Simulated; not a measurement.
**Magnetic state of Cs2MnCl4 from several starts**

Does Cs2MnCl4 prefer parallel or opposed moments?

Method: PBEsol with U = 4 eV on Mn d; plane-wave spin-polarised DFT, collinear, default PAW files, self-consistent single point.

Report form: the programs' logs are mostly left out.

## (1) Set-up

The structure is tetragonal, space group I4/mmm (No. 139). The conventional cell has a = 5.140 Å, b = 5.140 Å, c = 16.991 Å, α = 90.00°, β = 90.00°, γ = 90.00°. Nearest to Cs lie 9 Cl at 3.54 to 3.64 Å. Mn has 6 Cl at 2.52 to 2.57 Å nearest. Cl has 1 Mn at 2.52 Å and 5 Cs at 3.54 to 3.64 Å nearest. Nearest to Cl lie 2 Mn at 2.57 Å and 4 Cs at 3.54 Å. Farther neighbours and most contacts between anions are not listed.

## (2) Run 1 (ferro +)

The density is converged from the given moments; the state reached depends on that start.

All moments start parallel, the simplest order.

File input.yaml:

```yaml
crystal:
  lattice:
    - [-2.570092195, 2.570092195, 8.49526363]
    - [2.570092195, -2.570092195, 8.49526363]
    - [2.570092195, 2.570092195, -8.49526363]
  atoms:
    - { symbol: Cs, position: [0.35680237, 0.35680237, 0.0] }
    - { symbol: Cs, position: [0.64319763, 0.64319763, 0.0] }
    - { symbol: Mn, position: [0.0, 0.0, 0.0], spin: 4.5 }
    - { symbol: Cl, position: [0.14851581, 0.14851581, 0.0] }
    - { symbol: Cl, position: [0.85148419, 0.85148419, 0.0] }
    - { symbol: Cl, position: [0.5, 0.0, 0.5] }
    - { symbol: Cl, position: [0.0, 0.5, 0.5] }
magnetization:
  spin_polarized: true
kpoints:
  mp_grid: { grid: [6, 6, 6] }
hamiltonian:
  xc: pbesol
  hubbard:
    sites: [{ species: Mn, l: d, u_eff: 4.0 }]
    projectors: ortho-atomic
scf:
  occupations: { method: fermi_dirac, width: 0.02 }
checkpoint:
  write: ground.run
  compress: false
  write_wavefunctions: false
  write_every: 100000
```

On the command line:

```bash
> dft run input.yaml --threads 4 --pin off --max-ram 15360MiB --backend cpu --events-out ev --progress --plain --runs-dir out
```

Run time: 15 s. Hardware: 4 threads of Arm Neoverse V1, shared host; peak memory 0.93 GiB.

Site moment by atom:

| atom | site moment (μB) |
| --- | --- |
| Cs1 | 0.00 |
| Cs2 | 0.00 |
| Mn3 | 4.48 |
| Cl4 | 0.02 |
| Cl5 | 0.02 |
| Cl6 | 0.04 |
| Cl7 | 0.04 |

The run ends ferromagnetic, with moments up to 4.48 μB.

## (3) Order 2, typed as antiferro q=(0,0,1/2) +−

Wavevectors q are in fractions of the reciprocal vectors of the first cell as typed.

Now an order with opposed moments, at the same cutoff and smearing.

The shells start from the occupation matrices of the lowest run so far, in the hope that the orders share one orbital state.

The cell is doubled to 14 atoms to hold this order.

File input.yaml:

```yaml
crystal:
  lattice:
    - [-2.570092195, 2.570092195, 8.49526363]
    - [2.570092195, -2.570092195, 8.49526363]
    - [5.14018439, 5.14018439, -16.99052726]
  atoms:
    - { symbol: Cs, position: [0.35680237, 0.35680237, 0.0] }
    - { symbol: Cs, position: [0.35680237, 0.35680237, 0.5] }
    - { symbol: Cs, position: [0.64319763, 0.64319763, 0.0] }
    - { symbol: Cs, position: [0.64319763, 0.64319763, 0.5] }
    - { symbol: Mn, position: [0.0, 0.0, 0.0], spin: 4.5 }
    - { symbol: Mn, position: [0.0, 0.0, 0.5], spin: -4.5 }
    - { symbol: Cl, position: [0.14851581, 0.14851581, 0.0] }
    - { symbol: Cl, position: [0.14851581, 0.14851581, 0.5] }
    - { symbol: Cl, position: [0.85148419, 0.85148419, 0.0] }
    - { symbol: Cl, position: [0.85148419, 0.85148419, 0.5] }
    - { symbol: Cl, position: [0.5, 0.0, 0.25] }
    - { symbol: Cl, position: [0.5, 0.0, 0.75] }
    - { symbol: Cl, position: [0.0, 0.5, 0.25] }
    - { symbol: Cl, position: [0.0, 0.5, 0.75] }
magnetization:
  spin_polarized: true
kpoints:
  mp_grid: { grid: [6, 6, 3] }
hamiltonian:
  xc: pbesol
  hubbard:
    occupation_matrices:
      a2_more:
        matrix:
          - [0.994, 0.0, 0.0, 0.0, 0.0]
          - [0.0, 0.998, 0.0, 0.0, 0.0]
          - [0.0, 0.0, 0.998, 0.0, 0.0]
          - [0.0, 0.0, 0.0, 0.9937, 0.0]
          - [0.0, 0.0, 0.0, 0.0, 0.998]
      a2_less:
        matrix:
          - [0.1, 0.0, 0.0, 0.0, 0.0]
          - [0.0, 0.0265, 0.0, 0.0, 0.0]
          - [0.0, 0.0, 0.0265, 0.0, 0.0]
          - [0.0, 0.0, 0.0, 0.079, 0.0]
          - [0.0, 0.0, 0.0, 0.0, 0.0234]
    sites:
      - { site: 4, l: d, u_eff: 4.0, starting_ns: [{ spin: up, occupation_matrix: a2_more }, { spin: down, occupation_matrix: a2_less }] }
      - { site: 5, l: d, u_eff: 4.0, starting_ns: [{ spin: up, occupation_matrix: a2_less }, { spin: down, occupation_matrix: a2_more }] }
    projectors: ortho-atomic
scf:
  occupations: { method: fermi_dirac, width: 0.02 }
  lower_state_search: "off"
checkpoint:
  write: ground.run
  compress: false
  write_wavefunctions: false
  write_every: 100000
output:
  write_density: true
  write_potential: true
  elf: true
  volumetric_format: npy
```

It took 30 s on 4 threads; peak memory 2.1 GiB; 2 min of CPU time.

Site moment by atom:

| atom | site moment (μB) |
| --- | --- |
| Cs1 | 0.00 |
| Cs2 | 0.00 |
| Cs3 | 0.00 |
| Cs4 | 0.00 |
| Mn5 | 4.45 |
| Mn6 | -4.45 |
| Cl7 | 0.01 |
| Cl8 | -0.01 |
| Cl9 | 0.01 |
| Cl10 | -0.01 |
| Cl11 | 0.00 |
| Cl12 | 0.00 |
| Cl13 | 0.00 |
| Cl14 | 0.00 |

The run ends antiferromagnetic, with moments up to 4.45 μB, 2.62 meV an atom below the first run in free energy.

## (4) Start 3: antiferro q=(0,1/2,0) +−

The shells start from the occupation matrices of the lowest run so far, in the hope that the orders share one orbital state.

The cell is doubled to 14 atoms to hold this order.

This run holds the same structure in another cell (b 9.240 → 18.480 Å, c 18.480 → 9.240 Å).

File input.yaml:

```yaml
crystal:
  lattice:
    - [-2.570092195, 2.570092195, 8.49526363]
    - [5.14018439, -5.14018439, 16.99052726]
    - [2.570092195, 2.570092195, -8.49526363]
  atoms:
    - { symbol: Cs, position: [0.35680237, 0.178401185, 0.0] }
    - { symbol: Cs, position: [0.35680237, 0.678401185, 0.0] }
    - { symbol: Cs, position: [0.64319763, 0.321598815, 0.0] }
    - { symbol: Cs, position: [0.64319763, 0.821598815, 0.0] }
    - { symbol: Mn, position: [0.0, 0.0, 0.0], spin: 4.5 }
    - { symbol: Mn, position: [0.0, 0.5, 0.0], spin: -4.5 }
    - { symbol: Cl, position: [0.14851581, 0.074257905, 0.0] }
    - { symbol: Cl, position: [0.14851581, 0.574257905, 0.0] }
    - { symbol: Cl, position: [0.85148419, 0.425742095, 0.0] }
    - { symbol: Cl, position: [0.85148419, 0.925742095, 0.0] }
    - { symbol: Cl, position: [0.5, 0.0, 0.5] }
    - { symbol: Cl, position: [0.5, 0.5, 0.5] }
    - { symbol: Cl, position: [0.0, 0.25, 0.5] }
    - { symbol: Cl, position: [0.0, 0.75, 0.5] }
magnetization:
  spin_polarized: true
kpoints:
  mp_grid: { grid: [6, 3, 6] }
hamiltonian:
  xc: pbesol
  hubbard:
    occupation_matrices:
      a2_more:
        matrix:
          - [0.9935, 0.0, 0.0, 0.0, 0.0]
          - [0.0, 0.998, 0.0, 0.0, 0.0]
          - [0.0, 0.0, 0.998, 0.0, 0.0]
          - [0.0, 0.0, 0.0, 0.993, 0.0]
          - [0.0, 0.0, 0.0, 0.0, 0.998]
      a2_less:
        matrix:
          - [0.1037, 0.0, 0.0, 0.0, 0.0]
          - [0.0, 0.0266, 0.0, 0.0, 0.0]
          - [0.0, 0.0, 0.0266, 0.0, 0.0]
          - [0.0, 0.0, 0.0, 0.0893, 0.0]
          - [0.0, 0.0, 0.0, 0.0, 0.0239]
    sites:
      - { site: 4, l: d, u_eff: 4.0, starting_ns: [{ spin: up, occupation_matrix: a2_more }, { spin: down, occupation_matrix: a2_less }] }
      - { site: 5, l: d, u_eff: 4.0, starting_ns: [{ spin: up, occupation_matrix: a2_less }, { spin: down, occupation_matrix: a2_more }] }
    projectors: ortho-atomic
scf:
  occupations: { method: fermi_dirac, width: 0.02 }
  lower_state_search: "off"
checkpoint:
  write: ground.run
  compress: false
  write_wavefunctions: false
  write_every: 100000
```

Run time: 26 s. Hardware: 4 threads; peak memory 2.4 GiB.

Site moment by atom:

| atom | site moment (μB) |
| --- | --- |
| Cs1 | 0.00 |
| Cs2 | 0.00 |
| Cs3 | 0.00 |
| Cs4 | 0.00 |
| Mn5 | 4.47 |
| Mn6 | -4.47 |
| Cl7 | 0.02 |
| Cl8 | -0.02 |
| Cl9 | -0.02 |
| Cl10 | 0.02 |
| Cl11 | 0.03 |
| Cl12 | -0.03 |
| Cl13 | 0.00 |
| Cl14 | 0.00 |

The run ends antiferromagnetic, with moments up to 4.47 μB, 1.44 meV an atom below the first run in free energy.

## (5) Start 4: ferro +

An open shell under U can end in several orbital states, so this order is run again from the occupation matrices of the lowest run so far.

File input.yaml:

```yaml
crystal:
  lattice:
    - [-2.570092195, 2.570092195, 8.49526363]
    - [2.570092195, -2.570092195, 8.49526363]
    - [2.570092195, 2.570092195, -8.49526363]
  atoms:
    - { symbol: Cs, position: [0.35680237, 0.35680237, 0.0] }
    - { symbol: Cs, position: [0.64319763, 0.64319763, 0.0] }
    - { symbol: Mn, position: [0.0, 0.0, 0.0], spin: 4.5 }
    - { symbol: Cl, position: [0.14851581, 0.14851581, 0.0] }
    - { symbol: Cl, position: [0.85148419, 0.85148419, 0.0] }
    - { symbol: Cl, position: [0.5, 0.0, 0.5] }
    - { symbol: Cl, position: [0.0, 0.5, 0.5] }
magnetization:
  spin_polarized: true
kpoints:
  mp_grid: { grid: [6, 6, 6] }
hamiltonian:
  xc: pbesol
  hubbard:
    occupation_matrices:
      a2_more:
        matrix:
          - [0.9935, 0.0, 0.0, 0.0, 0.0]
          - [0.0, 0.998, 0.0, 0.0, 0.0]
          - [0.0, 0.0, 0.998, 0.0, 0.0]
          - [0.0, 0.0, 0.0, 0.993, 0.0]
          - [0.0, 0.0, 0.0, 0.0, 0.998]
      a2_less:
        matrix:
          - [0.1037, 0.0, 0.0, 0.0, 0.0]
          - [0.0, 0.0266, 0.0, 0.0, 0.0]
          - [0.0, 0.0, 0.0266, 0.0, 0.0]
          - [0.0, 0.0, 0.0, 0.0893, 0.0]
          - [0.0, 0.0, 0.0, 0.0, 0.0239]
    sites:
      - { site: 2, l: d, u_eff: 4.0, starting_ns: [{ spin: up, occupation_matrix: a2_more }, { spin: down, occupation_matrix: a2_less }] }
    projectors: ortho-atomic
scf:
  occupations: { method: fermi_dirac, width: 0.02 }
  lower_state_search: "off"
checkpoint:
  write: ground.run
  compress: false
  write_wavefunctions: false
  write_every: 100000
```

It took 14 s on 4 threads; peak memory 0.92 GiB.

The run ends ferromagnetic, with moments up to 4.48 μB.

It ends on the same state as the earlier run of this order.

## (6) The states side by side

Lowest of the starts tried; no proof of the ground state. Ranking, by row:

| typed order | final state | order kept | energy over the lowest (meV an atom) | energy (meV a magnetic atom) | largest moment (μB) | net moment (μB a cell) | atoms |
| --- | --- | --- | --- | --- | --- | --- | --- |
| antiferro q=(0,0,1/2) +- | antiferromagnetic | yes | 0 | 0 | 4.455 | 0 | 14 |
| antiferro q=(0,1/2,0) +- | antiferromagnetic | yes | 1.185 | 8.298 | 4.467 | 0 | 14 |
| ferro + | ferromagnetic | yes | 2.622 | 18.36 | 4.482 | 5 | 7 |

## (7) Check by the couplings

Couplings from a run on the lowest state (constrained moments), the nearest shells, then any above a tenth of the largest J:

| pair | distance (Å) | mean J (meV) | range within the shell (meV) |
| --- | --- | --- | --- |
| Mn–Mn | 5.14 | -2.43 | 0 |
| Mn–Mn | 7.27 | -0.0697 | 0 |
| Mn–Mn | 9.24 | -0.00167 | 0 |
| Mn–Mn | 10.28 | 0.0136 | 0 |

With E = −Σ J e·e over ordered pairs, summed pair by pair out to 11.49 Å, the orders cost (meV a magnetic atom):

| typed order | self-consistent | from the couplings |
| --- | --- | --- |
| antiferro q=(0,0,1/2) +- | 0.0 | 0.0 |
| antiferro q=(0,1/2,0) +- | 8.3 | 9.2 |
| ferro + | 18.4 | 19.5 |

## (8) Results

```
lowest state found                : antiferromagnetic (typed antiferro q=(0,0,1/2) +−)
largest site moment in that state : 4.45 μB
net moment a cell in that state   : 0 μB
next state                        : antiferromagnetic, 8.30 meV a magnetic atom higher
```

**Reading.** Of the runs that finished, the antiferromagnetic state from the start «antiferro q=(0,0,1/2) +−» lies lowest, with moments up to 4.45 μB, 8.3 meV a magnetic atom below the next, another antiferromagnetic state. The moments on Mn change by no more than 1 % between the orders, so they keep their size. The couplings rank the orders as the self-consistent runs do; the largest miss is 1.11 meV, on an order at 18.4 meV.

What this leaves open: Only 3 distinct end states were reached, which is no proof of the ground state: further patterns and wavevectors are not in the ranking. The cell is a computed entry of a database, at its computed volume; whether it is the phase that this substance takes at low temperature was not checked, so the results belong to this structure alone. The program's own search for lower states was off in the run that this rests on.

[Logs and program files are shortened in this print: banners, set-up blocks, solver, clock and traceback lines can be left out without a mark of their own.]

[Logs are printed without paths, hosts, clocks, repeated set-up lines and the standing remarks that a program may print on its own settings, such as how far it seeks lower states.]

[Hosts, paths, dates, database ids (printed as entryN), source tags and the programs' standing remarks are cut or masked in the printed files.]

[Where a cell is said to come from a database of computed structures, the database is the Materials Project.]
